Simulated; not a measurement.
# Charge state +1 of V_O in SiO2 (P4_2/mnm)

Wanted: the geometry of V_O at charge +1 in SiO2 (P4_2/mnm), and the states that it brings. We take a cell of 96 host atoms with 1 O taken out.

Main program and level: unnamed code; plane-wave PAW DFT, r2SCAN; relaxation and single points of a defect supercell at fixed charge in a uniform background.

**1. Starting point**

The cell holds 95 atoms: 32 Si and 63 O. Cell: a = 9.926 Å, b = 9.926 Å, c = 11.836 Å, α = 53.4°, β = 53.4°, γ = 73.2°. It derives from SiO2 (space group P4_2/mnm). Nearest the centre at fractional (0.528, 0.722, 0.375): Si74 at 1.76 Å, Si84 at 1.76 Å, Si28 at 1.81 Å, O82 at 2.30 Å, O78 at 2.53 Å, O80 at 2.53 Å, O88 at 2.53 Å, O79 at 2.53 Å. The cell carries charge +1.

Screening for the image-charge correction: ε∞ = (3.41, 3.41, 3.58), ε0 = (11.60, 11.60, 9.01), computed on the host (DFPT, PBEsol, on the r2SCAN cell), and a cell off the functional's own equilibrium shifts the ionic part.

The cell's shortest repeat is 9.9 Å.

The total moment is held at 1 μB.

**2. Relaxation, r2SCAN**

Random displacements of about 0.05 Å break the site symmetry at the start, so that the relaxation can reach a distorted minimum if there is one. Forces are taken at one point at (¼, ¼, ¼). The cell holds 1 electron fewer than the neutral one, with a uniform background that keeps it neutral on the whole. The electron count is odd, so at least one spin is unpaired; this run locks the moment at 1 μB.

Input file qp1_M1.relax/input.yaml:

```yaml
crystal:
  lattice:
    - [0.0, 8.36959071, 5.3368095]
    - [8.36959071, 0.0, 5.3368095]
    - [8.36959071, 8.36959071, 0.0]
  atoms:
    - { symbol: Si, position: [0.0, 0.0, 0.0] }
    - { symbol: Si, position: [0.25, 0.25, 0.25] }
[... 1 atom line left out ...]
    - { symbol: Si, position: [0.375, 0.375, 0.375] }
[... 6 atom lines left out ...]
    - { symbol: O, position: [0.22194833, 0.02805167, 0.375] }
[... 2 atom lines left out ...]
    - { symbol: Si, position: [0.25, 0.25, 0.75] }
[... 1 atom line left out ...]
    - { symbol: Si, position: [0.375, 0.375, 0.875] }
[... 5 atom lines left out ...]
    - { symbol: O, position: [0.27805167, 0.47194833, 0.625] }
[... 1 atom line left out ...]
    - { symbol: O, position: [0.47194833, 0.27805167, 0.625] }
[... 1 atom line left out ...]
    - { symbol: Si, position: [0.25, 0.75, 0.25] }
[... 1 atom line left out ...]
    - { symbol: Si, position: [0.375, 0.875, 0.375] }
    - { symbol: O, position: [0.0, 0.5, 0.15305167] }
    - { symbol: O, position: [0.25, 0.75, 0.40305167] }
    - { symbol: O, position: [0.0, 0.5, 0.34694833] }
[... 2 atom lines left out ...]
    - { symbol: O, position: [0.27805167, 0.97194833, 0.125] }
    - { symbol: O, position: [0.22194833, 0.52805167, 0.375] }
    - { symbol: O, position: [0.47194833, 0.77805167, 0.125] }
[... 1 atom line left out ...]
    - { symbol: Si, position: [0.25, 0.75, 0.75] }
    - { symbol: Si, position: [0.125, 0.625, 0.625] }
[... 4 atom lines left out ...]
    - { symbol: O, position: [0.25, 0.75, 0.59694833] }
[... 1 atom line left out ...]
    - { symbol: O, position: [0.27805167, 0.97194833, 0.625] }
    - { symbol: O, position: [0.22194833, 0.52805167, 0.875] }
    - { symbol: O, position: [0.47194833, 0.77805167, 0.625] }
    - { symbol: Si, position: [0.5, 0.0, 0.0] }
[... 1 atom line left out ...]
    - { symbol: Si, position: [0.625, 0.125, 0.125] }
    - { symbol: Si, position: [0.875, 0.375, 0.375] }
    - { symbol: O, position: [0.5, 0.0, 0.15305167] }
[... 1 atom line left out ...]
    - { symbol: O, position: [0.5, 0.0, 0.34694833] }
[... 2 atom lines left out ...]
    - { symbol: O, position: [0.77805167, 0.47194833, 0.125] }
    - { symbol: O, position: [0.72194833, 0.02805167, 0.375] }
[... 1 atom line left out ...]
    - { symbol: Si, position: [0.5, 0.0, 0.5] }
[... 6 atom lines left out ...]
    - { symbol: O, position: [0.75, 0.25, 0.59694833] }
[... 1 atom line left out ...]
    - { symbol: O, position: [0.77805167, 0.47194833, 0.625] }
    - { symbol: O, position: [0.72194833, 0.02805167, 0.875] }
[... 2 atom lines left out ...]
    - { symbol: Si, position: [0.75, 0.75, 0.25] }
    - { symbol: Si, position: [0.625, 0.625, 0.125] }
    - { symbol: Si, position: [0.875, 0.875, 0.375] }
[... 1 atom line left out ...]
    - { symbol: O, position: [0.75, 0.75, 0.40305167] }
    - { symbol: O, position: [0.5, 0.5, 0.34694833] }
    - { symbol: O, position: [0.75, 0.75, 0.09694833] }
    - { symbol: O, position: [0.77805167, 0.97194833, 0.125] }
    - { symbol: O, position: [0.72194833, 0.52805167, 0.375] }
    - { symbol: O, position: [0.97194833, 0.77805167, 0.125] }
    - { symbol: Si, position: [0.5, 0.5, 0.5] }
[... 1 atom line left out ...]
    - { symbol: Si, position: [0.625, 0.625, 0.625] }
    - { symbol: Si, position: [0.875, 0.875, 0.875] }
    - { symbol: O, position: [0.5, 0.5, 0.65305167] }
[... 6 atom lines left out ...]
    - { symbol: O, position: [0.97194833, 0.77805167, 0.625] }
  host:
    repeats: [2, 2, 2]
    atoms:
      - { symbol: Si, position: [0.0, 0.0, 0.0] }
      - { symbol: Si, position: [0.5, 0.5, 0.5] }
      # ... 10 more atoms of the perfect host
total_charge: 1
basis:
  ecutwfc: 500
  xc_grid: 2
hamiltonian:
  xc: r2scan
  pseudopotentials: { kind: paw, paw: { folder: soft_1 } }
kpoints:
  mp_grid: { grid: [1, 1, 1], shift: [0.25, 0.25, 0.25] }
magnetization:
  spin_polarized: true
  initial_magnetization: 1
  spin_locking: { lock_magnetization: hard }
scf:
  occupations: { method: fixed }
  max_iter: 60
output:
  forces: true
  charged_corrections:
    epsilon: [3.41, 3.41, 3.58]
    static_epsilon: [11.6, 11.6, 9.01]
    defect_position: [0.528052, 0.721948, 0.375]
relax:
  f_tol: 0.02
  max_steps: 80
  random_displacement: { amplitude: 0.05, seed: 8898 }
checkpoint:
  write: "../qp1_M1.relax.run"
  compress: false
  write_wavefunctions: true
  write_every: 100000
```

On the command line:

```
dft run input.yaml --threads 8 --pin off --max-ram 22609MiB --backend cpu --events-out ev --progress --plain --runs-dir out
```

Numbers of over 12 decimals in the logs are rounded to 6 here.

Output:

```text
[... repeated set-up lines and file paths are left out, and long positions are rounded to six places ...]
Warning: This run holds its total moment fixed (magnetization.spin_locking.lock_magnetization: hard) and mixes its density by anderson or broyden (scf.mixing.algorithm, typed or taken by auto). [...]
Engine: dft, aarch64-unknown-linux-gnu
Pseudopotentials: kind: paw
Pseudopotential: Si, paw, valence charge 4, recommended cutoff 500 eV (meta_gga), soft_1/Si.paw
Pseudopotential: O, paw, valence charge 6, recommended cutoff 500 eV (meta_gga), soft_1/O.paw
Functional definition: r2SCAN
  parameter k0 = 0.174
  parameter k1 = 0.065
  parameter a1 = 4.9479
  exchange = r2scan_x(k0 = k0, k1 = k1, a1 = a1)
  correlation = r2scan_c
Crystal: 95 atoms, lattice volume = 747.688 Å³
Basis set: ecut = 500 eV, 18959 PW (Γ), exchange–correlation on 150×150×180 points (8 copies of the dense FFT grid, shifted against one another)
Bands: 348, of which v1, the nominal top of the filled ones, is band 253 counted from 1 (252 counted from 0)
Symmetry: 1 space group operations
k-points: 1
Non-local potential: Si, projectors of the file, l = 0: 2, l = 1: 2, l = 2: 1
Non-local potential: O, projectors of the file, l = 0: 2, l = 1: 2, l = 2: 1
PAW form: soft (Blöchl's): semilocal exchange-correlation on the pseudo side does not see the compensation charge
PAW frozen core: Si, regenerated for the run's functional (the file was generated under x = pbe(κ = 0.804, μ = 0.219515), c = pbe(β = 0.066725))
PAW frozen core: O, regenerated for the run's functional (the file was generated under x = pbe(κ = 0.804, μ = 0.219515), c = pbe(β = 0.066725))
PAW one-centre angular grid: Si, 302 points (default); XC on 160 Gauss nodes
PAW one-centre angular grid: O, 302 points (default); XC on 160 Gauss nodes
Initial density: superposition of atomic densities (chi_scale 0.1, normalization cell, long waves kept (reshape's long-wave potential 0.19 eV rms))
Starting moments: Σ|m| = 1 μB on 95 of 95 sites
Initial wavefunctions: pseudopotential atomic-orbital guess
Functional: x = r2scan, c = r2scan; τ floored in thin density (d = 2e-4 eV/Å³)
SCF iter   1: F=—  HF=-56404.025484 eV  |F-HF|=—  |Δ(HF+E_count)|=         —  Δρ=7.58e-2 (↑7.48e-2 ↓7.58e-2)  dr2=1.42e2  dr2_τ=4.49e0  dr2_m=1.11e-1  M=1.000 μB ∫|m|=1.030 μB  β_m=1.20  ethr=3.10e-3  ⟨swp⟩=5.0  Hψ=2254  notcnv=0  defer=186
preconditioner: auto → Resta (q_TF=auto, 2.556 Å⁻¹)  ε∞=3.1  [insulator: Δε(μ)=2.384 eV  Ē_g=20.824 eV  n_scr=200 (ndim 8)  ℏωp=30.5 eV  f_vac=0.000  ε∞_Penn≈3.1]
spin=Collinear: Resta preconditioning applied to the charge; magnetization (m = ρ↑ − ρ↓) channel mixes plain (no charge-response kernel on spin).
SCF iter   2: F=—  HF=-56384.350495 eV  |F-HF|=—  |Δ(HF+E_count)|=    1.97e1  Δρ=4.04e-2 (↑4.04e-2 ↓4.02e-2)  dr2=4.10e1  dr2_τ=4.42e-1  dr2_m=1.58e-3  M=1.000 μB ∫|m|=1.090 μB  β_m=1.20  ethr=3.10e-3  ⟨swp⟩=3.0  Hψ=1221  notcnv=0  defer=187  κ⁻¹=1.0e0(r=1)
SCF iter   3: F=—  HF=-56382.599934 eV  |F-HF|=—  |Δ(HF+E_count)|=    1.75e0  Δρ=1.90e-2 (↑1.89e-2 ↓1.90e-2)  dr2=4.53e0  dr2_τ=9.65e-2  dr2_m=2.50e-3  M=1.000 μB ∫|m|=1.098 μB  β_m=1.20  ethr=3.10e-3  ⟨swp⟩=3.0  Hψ=1109  notcnv=0  defer=187  κ⁻¹=5.5e-2(r=2)
SCF iter   4: F=—  HF=-56383.372218 eV  |F-HF|=—  |Δ(HF+E_count)|=   7.72e-1  Δρ=1.22e-2 (↑1.22e-2 ↓1.22e-2)  dr2=1.48e0  dr2_τ=4.51e-2  dr2_m=6.12e-4  M=1.000 μB ∫|m|=1.094 μB  β_m=1.20  ethr=8.97e-4  ⟨swp⟩=2.0  Hψ=716  notcnv=0  defer=187  κ⁻¹=6.2e-3(r=3)
SCF iter   5: F=—  HF=-56383.722729 eV  |F-HF|=—  |Δ(HF+E_count)|=   3.51e-1  Δρ=1.17e-3 (↑1.17e-3 ↓1.17e-3)  dr2=1.65e-2  dr2_τ=7.73e-4  dr2_m=8.29e-4  M=1.000 μB ∫|m|=1.084 μB  β_m=1.20  ethr=2.94e-4  ⟨swp⟩=3.0  Hψ=1022  notcnv=0  defer=187  κ⁻¹=1.9e-4(r=4)
SCF iter   6: F=—  HF=-56383.728789 eV  |F-HF|=—  |Δ(HF+E_count)|=   6.06e-3  Δρ=7.04e-4 (↑6.99e-4 ↓7.04e-4)  dr2=6.20e-3  dr2_τ=2.92e-4  dr2_m=1.43e-5  M=1.000 μB ∫|m|=1.084 μB  β_m=1.20  ethr=3.28e-6  ⟨swp⟩=3.0  Hψ=1019  notcnv=0  defer=187  κ⁻¹=3.1e-5(r=5)
SCF iter   7: F=—  HF=-56383.729392 eV  |F-HF|=—  |Δ(HF+E_count)|=   6.03e-4  Δρ=2.81e-4 (↑2.75e-4 ↓2.81e-4)  dr2=9.24e-4  dr2_τ=3.45e-5  dr2_m=9.80e-6  M=1.000 μB ∫|m|=1.086 μB  β_m=1.20  ethr=1.23e-6  ⟨swp⟩=3.0  Hψ=1205  notcnv=0  defer=187  κ⁻¹=6.1e-6(r=6)
SCF iter   8: F=—  HF=-56383.729528 eV  |F-HF|=—  |Δ(HF+E_count)|=   1.36e-4  Δρ=8.08e-5 (↑8.08e-5 ↓7.63e-5)  dr2=1.32e-4  dr2_τ=2.63e-6  dr2_m=1.77e-6  M=1.000 μB ∫|m|=1.084 μB  β_m=1.20  ethr=1.83e-7  ⟨swp⟩=2.0  Hψ=951  notcnv=0  defer=187  κ⁻¹=2.0e-6(r=7)
SCF iter   9: F=—  HF=-56383.729563 eV  |F-HF|=—  |Δ(HF+E_count)|=   3.47e-5  Δρ=3.64e-5 (↑3.62e-5 ↓3.64e-5)  dr2=2.45e-5  dr2_τ=3.86e-7  dr2_m=3.03e-7  M=1.000 μB ∫|m|=1.084 μB  β_m=1.20  ethr=2.60e-8  ⟨swp⟩=2.0  Hψ=898  notcnv=0  defer=187  κ⁻¹=2.0e-7(r=8)
SCF iter  10: F=-56383.729547 eV  HF=-56383.729551 eV  |F-HF|=4.50e-6  |Δ(HF+E_count)|=   1.16e-5  Δρ=1.96e-5 (↑1.96e-5 ↓1.93e-5)  dr2=6.06e-6  dr2_τ=1.44e-7  dr2_m=2.58e-8  M=1.000 μB ∫|m|=1.084 μB  ethr=1.98e-9  ⟨swp⟩=3.0  Hψ=1711  notcnv=0
SCF 1 converged in 10 iterations: F = -56383.729547 eV  dr2 = 6.06e-6
  greatest PAW one-centre occupation: 0.872 electrons in one spin orbital (limit 2), on the O atom at site 54 (counted from 0), in its partial waves of l = 0
relax step   1: F+E_penalty+E_count = -56383.72954663 eV  Δ(F+E_penalty+E_count) = +0.000e0 eV  max|allowed force component| = 3.577e0 eV/Å  Δτ_max = 0.0000 Å  (10 SCF iters, dr2 threshold 1.00e-5 eV, accepted)
[... the SCF cycles and remarks between the steps are left out from here to the last step ...]
relax step   2: F+E_penalty+E_count = -56386.71899393 eV  Δ(F+E_penalty+E_count) = -2.989e0 eV  max|allowed force component| = 2.221e0 eV/Å  Δτ_max = 0.0892 Å  (7 SCF iters, dr2 threshold 1.00e-4 eV, accepted)
relax step   3: F+E_penalty+E_count = -56388.47912438 eV  Δ(F+E_penalty+E_count) = -1.760e0 eV  max|allowed force component| = 3.390e-1 eV/Å  Δτ_max = 0.1075 Å  (8 SCF iters, dr2 threshold 1.00e-4 eV, accepted)
relax step   4: F+E_penalty+E_count = -56388.49091082 eV  Δ(F+E_penalty+E_count) = -1.179e-2 eV  max|allowed force component| = 6.161e-2 eV/Å  Δτ_max = 0.0141 Å  (7 SCF iters, dr2 threshold 7.18e-6 eV, accepted)
relax step   5: F+E_penalty+E_count = -56388.49115211 eV  Δ(F+E_penalty+E_count) = -2.413e-4 eV  max|allowed force component| = 4.096e-2 eV/Å  Δτ_max = 0.0128 Å  (8 SCF iters, accepted)
SCF iter   1: F=—  HF=-56388.491025 eV  |F-HF|=—  |Δ(HF+E_count)|=         —  Δρ=1.58e-4 (↑1.58e-4 ↓1.58e-4)  dr2=6.70e-4  dr2_τ=7.25e-4  dr2_m=1.35e-5  M=1.000 μB ∫|m|=1.066 μB  β_m=1.20  ethr=8.77e-7  ⟨swp⟩=5.0  Hψ=1366  notcnv=0  defer=187
SCF iter   2: F=—  HF=-56388.491133 eV  |F-HF|=—  |Δ(HF+E_count)|=   1.08e-4  Δρ=1.15e-4 (↑1.15e-4 ↓1.13e-4)  dr2=3.33e-4  dr2_τ=2.23e-6  dr2_m=5.95e-7  M=1.000 μB ∫|m|=1.066 μB  β_m=1.20  ethr=1.33e-7  ⟨swp⟩=2.0  Hψ=1165  notcnv=0  defer=186  κ⁻¹=1.0e0(r=1)
SCF iter   3: F=—  HF=-56388.491090 eV  |F-HF|=—  |Δ(HF+E_count)|=   4.29e-5  Δρ=6.01e-5 (↑5.96e-5 ↓6.01e-5)  dr2=8.33e-5  dr2_τ=8.04e-7  dr2_m=1.10e-7  M=1.000 μB ∫|m|=1.066 μB  β_m=1.20  ethr=6.60e-8  ⟨swp⟩=2.0  Hψ=850  notcnv=0  defer=184  κ⁻¹=1.0e-1(r=2)
SCF iter   4: F=—  HF=-56388.491756 eV  |F-HF|=—  |Δ(HF+E_count)|=   6.66e-4  Δρ=2.27e-5 (↑2.10e-5 ↓2.27e-5)  dr2=8.66e-6  dr2_τ=1.29e-7  dr2_m=5.22e-8  M=1.000 μB ∫|m|=1.066 μB  β_m=1.20  ethr=1.65e-8  ⟨swp⟩=2.0  Hψ=973  notcnv=0  defer=183  κ⁻¹=2.9e-3(r=3)
SCF iter   5: F=—  HF=-56388.491758 eV  |F-HF|=—  |Δ(HF+E_count)|=   1.66e-6  Δρ=9.51e-6 (↑9.51e-6 ↓9.24e-6)  dr2=1.58e-6  dr2_τ=2.56e-8  dr2_m=1.93e-8  M=1.000 μB ∫|m|=1.066 μB  β_m=1.20  ethr=1.72e-9  ⟨swp⟩=2.0  Hψ=948  notcnv=0  defer=183  κ⁻¹=7.8e-4(r=4)
SCF iter   6: F=—  HF=-56388.491758 eV  |F-HF|=—  |Δ(HF+E_count)|=   2.40e-7  Δρ=3.50e-6 (↑3.50e-6 ↓3.37e-6)  dr2=2.10e-7  dr2_τ=3.68e-9  dr2_m=5.17e-9  M=1.000 μB ∫|m|=1.066 μB  β_m=1.20  ethr=3.12e-10  ⟨swp⟩=2.0  Hψ=958  notcnv=0  defer=183  κ⁻¹=2.1e-4(r=5)
SCF iter   7: F=-56388.491758 eV  HF=-56388.491758 eV  |F-HF|=1.11e-8  |Δ(HF+E_count)|=   5.65e-8  Δρ=1.58e-6 (↑1.58e-6 ↓1.46e-6)  dr2=3.82e-8  dr2_τ=8.53e-10  dr2_m=4.26e-10  M=1.000 μB ∫|m|=1.066 μB  ethr=1.98e-11  ⟨swp⟩=3.5  Hψ=1713  notcnv=0
SCF 6 converged in 7 iterations: F = -56388.491758 eV  dr2 = 3.82e-8
relax step   6: F+E_penalty+E_count = -56388.49175785 eV  Δ(F+E_penalty+E_count) = -6.057e-4 eV  max|allowed force component| = 1.931e-2 eV/Å  Δτ_max = 0.0042 Å  (7 SCF iters, accepted)
NSCF: frozen V_eff on 1 k-points
the band table was solved once a step of the walk had ended and its energy, with any forces and stress, was formed, with the checks that follow a solve (3600 applications of the Hamiltonian). They found nothing against the state; [...]
iter 1 solved again at ethr=7.59e-12 eV; its pass at ethr=3.10e-3 eV (dr2=3.84e-8 eV) is discarded
SCF iter   1: F=—  HF=-56388.491758 eV  |F-HF|=—  |Δ(HF+E_count)|=         —  Δρ=1.58e-6 (↑1.58e-6 ↓1.46e-6)  dr2=3.82e-8  dr2_τ=8.52e-10  dr2_m=4.26e-10  M=1.000 μB ∫|m|=1.066 μB  β_m=1.20  ethr=7.59e-12  ⟨swp⟩=1.0  Hψ=1938  notcnv=0
SCF iter   2: F=-56388.491758 eV  HF=-56388.491758 eV  |F-HF|=9.81e-9  |Δ(HF+E_count)|=   7.32e-9  Δρ=1.04e-6 (↑1.03e-6 ↓1.04e-6)  dr2=1.88e-8  dr2_τ=4.03e-10  dr2_m=1.26e-11  M=1.000 μB ∫|m|=1.066 μB  ethr=7.56e-12  ⟨swp⟩=3.0  Hψ=1361  notcnv=0
SCF 7 converged in 2 iterations: F = -56388.491758 eV  dr2 = 1.88e-8
NSCF: frozen V_eff on 1 k-points
the band table was solved once a step of the walk had ended and its energy, with any forces and stress, was formed, with the checks that follow a solve (2246 applications of the Hamiltonian). They found nothing against the state; [...]
SCF converged after 2 iterations
Stability not checked: this state was not tested for a lower state beside it, because the mixer in use, unlike msr1, does not test its closes by its own steps (another_mixer; see scf.mixing.algorithm and scf.lower_state_search)
Magnetization: 1.0000 μB (253.0000 up, 252.0000 down)
Absolute magnetization: 1.0688 μB (∫|ρ↑−ρ↓|, with the PAW one-centre terms)
Spin contamination: 0.0029 ħ² per cell (⟨S²⟩ above its minimum at these occupations)
Per-site moments (μB) at R_I (Å): [(0.000495254, 0.722232), (-7.467160355799166e-6, 0.714980), (1.583893271710691e-5, 0.725780), [... 92 left out ...]
Free energy (F): -56388.491758 eV
Harris-Foulkes:  -56388.491758 eV  (|F-HF|=9.81e-9)
Internal energy: -56388.491758 eV  (E = F + TS)
E sigma→0 (E₀):  -56388.491758 eV
Fermi energy:    11.228988 (↑ 11.228988, ↓ 9.827278) eV
--- Per-component energies (eV) ---
  E_band       = 596.089470
  E_kinetic    = 12498.126171
  E_local      = -19541.125023  (includes V_loc(G=0)·N_el)
  E_nonlocal   = 3870.924267
  E_hartree    = 7243.361418
  E_xc         = -6267.729057
  E_vxc        = -8235.233115  (∫ρ·V_xc dr)
  E_paw        = -27030.992707  (= ΣΔE_a)
  E_vpaw       = -2973.301623  (= ΣTr[D̂ρ^β])
  E_aug_tail   = 0.019817  (compensation charges beyond the density's cutoff)
  E_vtau       = 489.954763  (kinetic-family band-sum trace: ∫τ·v_τ [+ j·A + Jᵃ·Aᵃ] dr)
  E_ewald      = -27156.618495
  E_core_change = -4.458150  (= ΣΔE_core)
  E_smearing   = -0.000000  (= −TS)
  E_closure    = 0.000000  (closes the sum)
  E_deformation_potential = 19.073197  (in the stress; not in F)
  Σ components = -56388.491758   (vs F -56388.491758, Δ=0.00e0)
--- Forces (eV/Å), atoms counted from 1 ---
  atom   1  Si    -0.00728153     0.00744687    -0.00054919
  atom   2  Si     0.01143635    -0.00819361     0.00950718
  [... 25 atoms left out ...]
  atom  28  Si     0.00079376     0.00284584    -0.00280181
  [... 1 atom left out ...]
  atom  30  O      0.00578735     0.01211767     0.01071292
  [... 22 atoms left out ...]
  atom  53  O      0.00464693     0.01135196    -0.00715022
  [... 1 atom left out ...]
  atom  55  O     -0.01525561    -0.00855228    -0.00898375
  [... 18 atoms left out ...]
  atom  74  Si    -0.01038181     0.00871048     0.01721729
  [... 3 atoms left out ...]
  atom  78  O     -0.00737119    -0.01285198    -0.00447865
  atom  79  O      0.01386463     0.00509568     0.00638012
  atom  80  O      0.01264761     0.00573689    -0.00384641
  [... 1 atom left out ...]
  atom  82  O      0.01509412    -0.01396455     0.00022554
  [... 1 atom left out ...]
  atom  84  Si    -0.00755684     0.01195097    -0.01905646
  [... 11 atoms left out ...]
  max |Σ_I F_I| component: 6.37e-3 eV/Å
--- Charged-cell corrections in eV (Makov–Payne, q = +1.000 e, ε = [11.600, 11.600, 9.010]) ---
  F (periodic)     = -56388.491758  (uncorrected; the corrections below are reported, never added to it)
  E_corr1          = +0.214881  (monopole, q²α_M/2ε̄L, of the cell on which ε is isotropic)
  F Makov-Payne    = -56388.276877  (F + E_corr1; no measured alignment; for a localised charge, not one spread in a band: unchecked)
  no potential alignment in this run, which stands beside a crystal: run the host's input off dft write-host-input, and read the two finished runs by dft place-levels (neither reads a slab, a wire or a sheet, whose cell leaves a vacuum)
--- Band table (eV) ---
  k-point 0 ↑: bands = ["-13.4286", "-12.7536", "-12.5688", "-12.4795", [... 340 left out ...] "23.7428", "23.7667", "23.8072", "23.8489"]
  k-point 0 ↓: bands = ["-13.4214", "-12.7491", "-12.5518", "-12.4733", [... 340 left out ...] "23.7526", "23.7770", "23.8192", "23.8620"]
--- Relaxed structure (6 steps of the walk, 6 accepted, 0 SCFs on fresh bases) ---
  F+E_penalty+E_count = -56388.49175785 eV   max|allowed force component| = 1.931e-2 eV/Å
  atoms:
    - { symbol: Si, position: [0.001465, 0.001248, -0.001316] }
    - { symbol: Si, position: [0.249111, 0.254738, 0.248095] }
    [... 25 atoms left out ...]
    - { symbol: Si, position: [0.359252, 0.891224, 0.374797] }
    [... 1 atom left out ...]
    - { symbol: O, position: [0.256296, 0.750762, 0.400950] }
    [... 22 atoms left out ...]
    - { symbol: O, position: [0.499858, -0.006132, 0.157551] }
    [... 1 atom left out ...]
    - { symbol: O, position: [0.499699, -0.005812, 0.348653] }
    [... 18 atoms left out ...]
    - { symbol: Si, position: [0.759570, 0.748362, 0.246064] }
    [... 3 atoms left out ...]
    - { symbol: O, position: [0.747400, 0.750204, 0.402397] }
    - { symbol: O, position: [0.500263, 0.503053, 0.347212] }
    - { symbol: O, position: [0.747504, 0.750093, 0.100159] }
    [... 1 atom left out ...]
    - { symbol: O, position: [0.720507, 0.529955, 0.374792] }
    [... 1 atom left out ...]
    - { symbol: Si, position: [0.502102, 0.490874, 0.503545] }
    [... 11 atoms left out ...]
```

Run time: 2.8 min. Hardware: 8 threads of Arm Neoverse V2, shared host; peak memory 4.2 GiB; 22 min of CPU time.

The steps of the relaxation:

```
step  energy less that of the first step (eV)  largest force component (eV/Å)
   1                                   0.0000                          3.5773
   2                                  -2.9894                          2.2214
   3                                  -4.7496                          0.3390
   4                                  -4.7614                          0.0616
   5                                  -4.7616                          0.0410
   6                                  -4.7622                          0.0193
```

The atoms that moved most (Å, from the sites as typed, ahead of the random displacement, the mean shift of all atoms taken out):

```
atom      dx      dy      dz  length
Si28   0.134  -0.134   0.000   0.189
Si84  -0.047   0.047  -0.040   0.077
Si74  -0.047   0.047   0.040   0.077
 O11   0.040  -0.040   0.000   0.056
 O44  -0.036   0.014   0.036   0.053
 O53  -0.014   0.036  -0.036   0.053
 O30  -0.011   0.035   0.035   0.051
 O55  -0.035   0.011  -0.035   0.051
```

The largest force component ends at 0.0193 eV/Å, within the tolerance of 0.02 eV/Å. The energy fell by 4.76 eV, counted from the randomly displaced start.

Neighbours of the ideal centre at the end:

| atom | distance (Å) |
| --- | --- |
| Si84 | 1.832 |
| Si74 | 1.835 |
| Si28 | 2.001 |
| O82 | 2.275 |
| O44 | 2.473 |
| O30 | 2.475 |
| O53 | 2.475 |
| O55 | 2.478 |
| O79 | 2.492 |
| O88 | 2.493 |
| O80 | 2.495 |
| O78 | 2.496 |

[end of part 1 of 2]

[Logs are printed without paths, hosts, clocks, repeated set-up lines and the standing remarks that a program may print on its own settings, such as how far it seeks lower states.]

[Hosts, paths, dates, database ids (printed as entryN), source tags and the programs' standing remarks are cut or masked in the printed files.]

[A defect's name tells the site on which it was built; relaxed atoms can leave that site.]

[For some hosts the program warned that the k-mesh of the response run may be too coarse for force constants and the static dielectric constant; such warnings are not shown here.]
